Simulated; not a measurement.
**Bands by layer and vacuum level of bilayer InSe**

Wanted: the bands by layer, the work function or ionisation potential, and valence spectra of bilayer InSe.

What experiments report for this system:
- Band energy, 2L, depth of valence band inversion: VBM above the upper valence band at Gamma: 30 meV (micro-ARPES; exfoliated bilayer under graphene; 100 K; Graphene-covered bilayer; inversion depth comparable to its uncertainty). “Indirect to direct gap crossover in two-dimensional InSe revealed by ARPES”, 2019, arxiv:1901.06943.

Method: DFT, PBE, plane-wave PAW, default files, scalar-relativistic, in the first sound run; inputs show where later runs differ.

The database entry behind the starting cell differs from later determinations by our own check (c about 1.7 % long), so it need not match the best structure at ambient conditions.

### 1. The structure

Symmetry: P6_3/mmc, No. 194, hexagonal system. The conventional cell has a = 4.050 Å, b = 4.050 Å, c = 16.930 Å, α = 90.00°, β = 90.00°, γ = 120.00°. In has 3 Se at 2.52 Å nearest. Nearest to Se lie 3 In at 2.52 Å. Farther neighbours and most contacts between anions are not listed.

As a file:

```cif
data_structure
_symmetry_space_group_name_H-M 'P6_3/mmc'
_symmetry_Int_Tables_number 194
_cell_length_a 4.0500
_cell_length_b 4.0500
_cell_length_c 16.9300
_cell_angle_alpha 90.000
_cell_angle_beta 90.000
_cell_angle_gamma 120.000
_cell_volume 240.49
loop_
_atom_site_label
_atom_site_type_symbol
_atom_site_symmetry_multiplicity
_atom_site_Wyckoff_symbol
_atom_site_fract_x
_atom_site_fract_y
_atom_site_fract_z
_atom_site_occupancy
In1 In 4 f 0.66667 0.33333 0.84300 1
Se1 Se 4 f 0.66667 0.33333 0.39800 1
```

### 2. The crystal that the slab is cut from

The crystal itself, as given and without relaxation, is the reference for what the surface changes.

input.yaml reads:

```yaml
crystal:
  lattice:
    - [4.05, 0.0, 0.0]
    - [-2.025, 3.5074028853, 0.0]
    - [0.0, 0.0, 16.93]
  atoms:
    - { symbol: In, position: [0.6666666667, 0.3333333333, 0.843] }
    - { symbol: In, position: [0.3333333333, 0.6666666667, 0.343] }
    - { symbol: In, position: [0.6666666667, 0.3333333333, 0.657] }
    - { symbol: In, position: [0.3333333333, 0.6666666667, 0.157] }
    - { symbol: Se, position: [0.6666666667, 0.3333333333, 0.398] }
    - { symbol: Se, position: [0.3333333333, 0.6666666667, 0.898] }
    - { symbol: Se, position: [0.6666666667, 0.3333333333, 0.102] }
    - { symbol: Se, position: [0.3333333333, 0.6666666667, 0.602] }
kpoints:
  mp_grid: { grid: [12, 12, 2] }
scf:
  occupations: { method: fermi_dirac, width: 0.02 }
  n_extra_bands: 13
hamiltonian:
  xc: pbe
  pseudopotentials: { kind: paw }
output:
  forces: true
  stress: true
  dos:
    projected: true
    de: 0.05
    e_range: [-30, 12]
    nscf_kmesh: { grid: [12, 12, 4] }
```

On the command line:

```
> dft run input.yaml --threads 4 --pin off --max-ram 14336MiB --backend cpu --events-out ev --progress --plain --runs-dir out
```

Numbers of over 12 decimals in the logs are rounded to 6 here.

What it wrote:

```text
scf.n_extra_bands = 13 over 58 filled bands (N_el = 116.0): the run solves 71 bands
Engine: dft, aarch64-unknown-linux-gnu
Pseudopotentials: kind: paw
Pseudopotential: In, paw, valence charge 13, recommended cutoff 420 eV (normal), In.paw
Pseudopotential: Se, paw, valence charge 16, recommended cutoff 420 eV (normal), Se.paw
Functional definition: PBE
  parameter kappa = 0.804
  parameter beta = 0.066725
  exchange = pbe_x(kappa = kappa, mu = beta*pi^2/3)
  correlation = pbe_c(beta = beta)
Crystal: 8 atoms, lattice volume = 240.490 Å³
Basis set: ecut = 420 eV, 4701 PW (Γ), exchange–correlation on 60×60×240 points (8 copies of the dense FFT grid, shifted against one another)
Bands: 71, of which v1, the nominal top of the filled ones, is band 58 counted from 1 (57 counted from 0)
Symmetry: 24 space group operations
Space group: P63/mmc (ITA 194), of the structure as read, at distance tolerance 6.2e-5 Å
k-points: 38 of 288
Non-local potential: In, projectors of the file, l = 0: 2, l = 1: 2, l = 2: 2, l = 3: 2
Non-local potential: Se, projectors of the file, l = 0: 2, l = 1: 2, l = 2: 3, l = 3: 1
PAW form: soft (Blöchl's): semilocal exchange-correlation on the pseudo side does not see the compensation charge
PAW one-centre angular grid: In, 590 points (default); XC on 64 Gauss nodes
PAW one-centre angular grid: Se, 590 points (default); XC on 64 Gauss nodes
Initial density: superposition of atomic densities (neutral atoms: chi_scale 0, normalization atom), corrected by the library's trained network
Initial wavefunctions: pseudopotential atomic-orbital guess
Functional: x = pbe(κ = 0.804, μ = 0.219515), c = pbe(β = 0.066725)
SCF iter   1: F=—  HF=-44269.988956 eV  |F-HF|=—  |Δ(HF+E_count)|=         —  Δρ=1.93e-3  dr2=4.78e-2  ethr=1.77e-3  ⟨swp⟩=6.2  Hψ=10849  notcnv=0  defer=6
preconditioner: auto → LDOS  [insulator: Δε(μ)=0.200 eV  Ē_g=14.446 eV  σ=0.020 eV  W_gap=0.87  n_scr=66 (ndim 8)  ℏωp=20.9 eV  f_vac=0.138  D(μ)=0.31/eV (n_scr^D=2)  ε∞_Penn≈3.1  β→1.0]
SCF iter   2: F=—  HF=-44270.032589 eV  |F-HF|=—  |Δ(HF+E_count)|=   4.36e-2  Δρ=3.85e-3  dr2=2.37e-1  ethr=4.12e-5  ⟨swp⟩=3.1  Hψ=4908  notcnv=0  defer=324
SCF iter   3: F=—  HF=-44269.981395 eV  |F-HF|=—  |Δ(HF+E_count)|=   5.12e-2  Δρ=3.89e-4  dr2=9.15e-4  ethr=4.12e-5  ⟨swp⟩=3.0  Hψ=4269  notcnv=0  defer=324
SCF iter   4: F=—  HF=-44269.981138 eV  |F-HF|=—  |Δ(HF+E_count)|=   2.57e-4  Δρ=7.28e-5  dr2=2.32e-5  ethr=7.89e-7  ⟨swp⟩=2.5  Hψ=3925  notcnv=0  defer=324
SCF iter   5: F=—  HF=-44269.981175 eV  |F-HF|=—  |Δ(HF+E_count)|=   3.69e-5  Δρ=1.99e-5  dr2=1.23e-6  ethr=2.00e-8  ⟨swp⟩=2.0  Hψ=4904  notcnv=0  defer=324
SCF iter   6: F=-44269.981174 eV  HF=-44269.981174 eV  |F-HF|=6.55e-8  |Δ(HF+E_count)|=   1.11e-6  Δρ=4.45e-6  dr2=4.14e-8  ethr=8.62e-11  ⟨swp⟩=10.8  Hψ=13617  notcnv=0
SCF 1 converged in 6 iterations: F = -44269.981174 eV  dr2 = 4.14e-8
  greatest PAW one-centre occupation: 1.000 electrons in one spin orbital (limit 2), on the Se atom at site 7 (counted from 0), in its partial waves of l = 2
NSCF: frozen V_eff on 57 k-points
SCF converged after 6 iterations
Free energy (F): -44269.981174 eV
Harris-Foulkes:  -44269.981174 eV  (|F-HF|=6.55e-8)
Internal energy: -44269.980700 eV  (E = F + TS)
E sigma→0 (E₀):  -44269.980937 eV
Entropy (-TS):   -0.000474 eV (-0.059 meV/atom)
Fermi energy:    7.418507 eV
--- Per-component energies (eV) ---
  E_band       = -1878.050285
  E_kinetic    = 1456.229456
  E_local      = -16629.197263  (includes V_loc(G=0)·N_el)
  E_nonlocal   = -915.033285
  E_hartree    = 7669.997630
  E_xc         = -1281.456035
  E_vxc        = -794.309181  (∫ρ·V_xc dr)
  E_paw        = -24264.339505  (= ΣΔE_a)
  E_vpaw       = -335.728571  (= ΣTr[D̂ρ^β])
  E_aug_tail   = -0.002240  (compensation charges beyond the density's cutoff)
  E_ewald      = -10306.179457
  E_smearing   = -0.000474  (= −TS)
  E_closure    = -0.000000  (closes the sum)
  Σ components = -44269.981174   (vs F -44269.981174, Δ=0.00e0)
--- Forces (eV/Å), atoms counted from 1 ---
  atom   1  In     0.00000000     0.00000000    -2.88743041
  atom   2  In     0.00000000    -0.00000000    -2.88743041
  atom   3  In     0.00000000     0.00000000     2.88743041
  atom   4  In     0.00000000    -0.00000000     2.88743041
  atom   5  Se    -0.00000000     0.00000000     2.00760939
  atom   6  Se    -0.00000000    -0.00000000     2.00760939
  atom   7  Se    -0.00000000     0.00000000    -2.00760939
  atom   8  Se     0.00000000    -0.00000000    -2.00760939
  max |Σ_I F_I| component: 2.26e-17 eV/Å
--- Stress (GPa, compression-positive) ---
       10.421137       0.000000       0.000000
        0.000000      10.421137       0.000000
        0.000000       0.000000       1.826973
  P = ⅓ Tr σ = 7.5564 GPa (75.564 kbar)
--- Band table (eV; the first three rows and the last of 38) ---
  k-point 0: bands = [... 54 lower, 5.2142, 5.2142, 6.0190, 7.0136, 7.3111, 7.7956, 8.6106, 8.9641, ... 9 higher]
  k-point 1: bands = [... 54 lower, 5.1922, 5.1922, 6.4265, 6.4265, 7.6646, 7.6646, 8.7845, 8.7845, ... 9 higher]
  k-point 2: bands = [... 54 lower, 5.0571, 5.1249, 6.3603, 7.3798, 7.5694, 8.1657, 8.9034, 9.2360, ... 9 higher]
  k-point 37: bands = [... 54 lower, 4.7930, 4.7930, 6.1427, 6.1427, 9.6993, 9.6993, 9.7530, 9.7530, ... 9 higher]
```

Elapsed: 22 s, on 4 threads of Arm Neoverse V2, shared host; peak memory 0.96 GiB; 88 s of CPU time.

This step gave:

| Property | Result |
| --- | --- |
| free energy | -44269.9812 eV |
| energy at zero smearing | -44269.9809 eV |
| Fermi energy | 7.419 eV |
| symmetry operations | 24 |
| pressure | 7.556 GPa |
| zero of energy | Fermi level |
| share of occupied states in no projected shell | 0.0028 of the occupied states in the window |
| DOS at the Fermi level | 0.06 states/eV/cell |

The DOS has structure finer than the step of the table below, so its rows give means over 1 eV, whole bins alone (the curve runs from -17.1 to 4.58 eV). Peaks (eV: height): total -15.6: 48.1, -14.9: 122; Se 4p -7.1: 3.19, -6.6: 3.94, -3.4: 7.54, -2.6: 9.68; In 5p -3.4: 2.20, 2.2: 2.35, 3.5: 4.13, 4.0: 5.10; In 5s -7.1: 3.20, -6.6: 2.93, -5.7: 1.46, 1.5: 2.04; Se 4s -15.6: 9.66, -12.8: 8.04.

Table of DOS by E, zero at the Fermi level; means over each step; values in states/eV/cell:

```csv
E (eV),total,Se 4p,In 5p,In 5s,Se 4s,In 4d
-16,6.08,0.0296,0.203,0.0433,1.21,4.59
-15,33.9,0.214,0.0806,0.0643,0.398,33.1
-14,1.69,0.0177,0.161,0.199,0.876,0.437
-13,6.31,0.0443,0.856,0.242,3.63,1.52
-12,0,0,0,0,0,0
-11,0,0,0,0,0,0
-10,0,0,0,0,0,0
-9,0,0,0,0,0,0
-8,0,0,0,0,0,0
-7,3.76,1.84,0.224,1.58,0.0729,0.0183
-6,3.06,1.36,0.340,1.10,0.215,0.0263
-5,1.49,0.871,0.275,0.244,0.0695,0.0164
-4,5.99,4.08,1.48,0.250,0.0883,0.0564
-3,8.96,7.12,1.44,0.134,0.124,0.0924
-2,0.769,0.652,0.0872,0.00786,0.00672,0.0107
-1,3.39,1.50,1.24,0.567,0.0173,0.0128
0,0.648,0.384,0.115,0.118,0.0173,0.00327
1,1.95,0.515,0.502,0.649,0.179,0.00498
2,5.57,1.33,2.01,1.51,0.342,0.0134
3,2.91,0.370,1.79,0.248,0.154,0.00633
4,6.71,1.01,3.66,0.396,0.235,0.00962
```

Recipe: projected DOS times atomic cross section and asymmetry factor (unpolarised light, 54.7° from the beam), occupied states only, Fermi edge at 300 K, a Lorentzian width of 0.2 eV growing by 0.08 eV per eV of binding energy, and a resolution of 0.35 eV. Curves are cut 10 eV under the photon energy, above any shell that the free atom's threshold puts out of reach, or at the lower edge of the window: 11.2 eV at 21.2 eV, 17.1 eV at 150 eV, 17.1 eV at 1486.7 eV and 17.1 eV at 5950 eV. Matrix elements of the solid and inelastic losses aren't modelled, nor non-dipole terms, which matter above 3 keV.

How the area divides among the shells (%):

```csv
shell,21.2 eV,150 eV,1486.7 eV,5950 eV
In 5s,0.1,3.4,1.5,6.2
In 5p,5.0,1.5,1.1,2.7
In 4d,0.0,65.6,83.9,61.5
Se 4s,0.0,12.1,4.9,16.7
Se 4p,94.9,17.5,8.6,12.9
```

The DOS rests on a finite mesh, so a small value at the Fermi level is uncertain. At the Fermi level the DOS is 0.06 states/eV a cell, a small value.

(Continued in part 2 of 5.)

[Logs are printed without paths, hosts, clocks, repeated set-up lines and the standing remarks that a program may print on its own settings, such as how far it seeks lower states.]

[Hosts, paths, dates, database ids (printed as entryN), source tags and the programs' standing remarks are cut or masked in the printed files.]

[Maps of the electrostatic potential energy from the program leave out the sawtooth potential of an applied field or a dipole correction, so their vacuum need not be flat; work functions include it.]
